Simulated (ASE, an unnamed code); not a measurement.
**A script that builds ThSiO4 (I4_1/amd) (48 atoms)**

The cell is an input for a DFT calculation. Recipe: ThSiO4, space group I4_1/amd, measured structure (Crystallography Open Database), 1 x 1 x 2 conventional cells; every coordinate displaced by a Gaussian of 0.02 Å.

Q: How is this cell built with ASE?

build.py (ASE 3.29.0):

```python
from ase.spacegroup import crystal

u = crystal(['Th', 'Si', 'O'], [[0, 0, 0], [0, 0, 0.5], [0, 0.169, 0.357]],
            spacegroup=141, setting=1, cellpar=[7.148, 7.148, 6.309, 90, 90, 90])
atoms = u.repeat([1, 1, 2])
atoms.rattle(0.02, seed=80900)
atoms.wrap()
atoms.write('structure.xyz')
print(atoms.get_chemical_formula(), len(atoms), 'atoms; cell', atoms.cell.cellpar().round(3))
```

```console
$ python build.py
O32Si8Th8 48 atoms; cell [ 7.148  7.148 12.618 90.    90.    90.   ]
```

The cell holds 48 atoms: 8 Th, 8 Si and 32 O. Its edges and angles: a = 7.148 Å, b = 7.148 Å, c = 12.618 Å, α = 90.0°, β = 90.0°, γ = 90.0°. It derives from ThSiO4 (I4_1/amd), repeated 1×1×2.

```xyz
48
Lattice="7.1480 0.0000 0.0000 0.0000 7.1480 0.0000 0.0000 0.0000 12.6180" Properties=species:S:1:pos:R:3 pbc="T T T"
Th    7.1310    7.1347   12.6157
Th    3.5870    3.6172    3.1410
Th    7.1015    3.5927    1.5688
Th    3.5694    0.0066    4.6803
Si    7.1243    7.1237    3.1795
Si    3.5638    3.5682   12.6039
Si    7.1235    3.5774    4.7047
Si    3.5822    0.0025    1.5561
O     0.0003    1.1905    2.2474
O     3.5593    2.3634    5.4226
O     5.9105    3.5503    3.8283
O     4.7847    0.0245    0.7105
O     3.5636    1.2192    2.4599
O     0.0069    2.3882    5.6159
O     4.8026    3.5710    0.8694
O     5.9073    0.0265    4.0851
O     1.1817    0.0175    4.0828
O     2.3723    3.5633    0.9027
O     2.3616    7.1406    0.6574
O     1.1953    3.5701    3.8267
O     3.5897    4.8305    5.4073
O     0.0199    5.9549    2.2534
O     0.0184    4.7769    5.6289
O     3.5725    5.9391    2.4408
Th    7.1470    7.1308    6.3453
Th    3.5887    3.5478    9.4711
Th    7.1216    3.5717    7.8677
Th    3.5611    0.0043   11.0685
Si    0.0073    7.1352    9.4775
Si    3.5766    3.5613    6.3130
Si    0.0061    3.5786   11.0462
Si    3.5700    7.1163    7.8937
O     0.0096    1.2219    8.5874
O     3.5679    2.3656   11.7100
O     5.9414    3.5831   10.1212
O     4.7904    7.1271    6.9673
O     3.5676    1.1994    8.7893
O     7.1106    2.3671   11.9519
O     4.7922    3.5952    7.2347
O     5.9446    0.0003   10.4027
O     1.1884    7.1456   10.3850
O     2.3889    3.5807    7.2412
O     2.3325    7.1122    6.9828
O     1.2230    3.5588   10.1023
O     3.5774    4.8023   11.7217
O     7.1224    5.9471    8.5197
O     7.1401    4.7584   11.9379
O     3.5879    5.9135    8.7868
```

Bonds by pair of elements; cutoffs follow the first minimum of g(r), held within bounds set by covalent radii, and pairs that aren't listed don't count as bonded:

```csv
pair A-B,cutoff (Å),bonds,mean length (Å),spread (Å),shortest (Å),B about A,A about B
O-Si,1.95,32,1.51,0.018,1.47,1,4
O-Th,3.18,64,2.51,0.056,2.40,2,8
```

How many atoms have how many bonded neighbours:

```csv
element,mean,3,4,8
O,3,32,0,0
Si,4,0,8,0
Th,8,0,0,8
```

Measured cost of the runs behind these results (ThSiO4, 48 atoms), on shared hosts:

| program | run | level | k-mesh | cutoff | hardware | wall time |
| --- | --- | --- | --- | --- | --- | --- |
| ASE | building the cell | – | – | – | 1 thread of Intel Xeon at 2.80GHz (Skylake/Cascade Lake) | 0.87 s |
| unnamed code | SCF and DOS | PBE | 2×2×1 | 1142.9 eV | 4 threads of AMD EPYC 7571 | 4 min |

[Logs are printed without paths, hosts, clocks, repeated set-up lines and the standing remarks that a program may print on its own settings, such as how far it seeks lower states.]

[Hosts, paths, dates, database ids (printed as entryN), source tags and the programs' standing remarks are cut or masked in the printed files.]
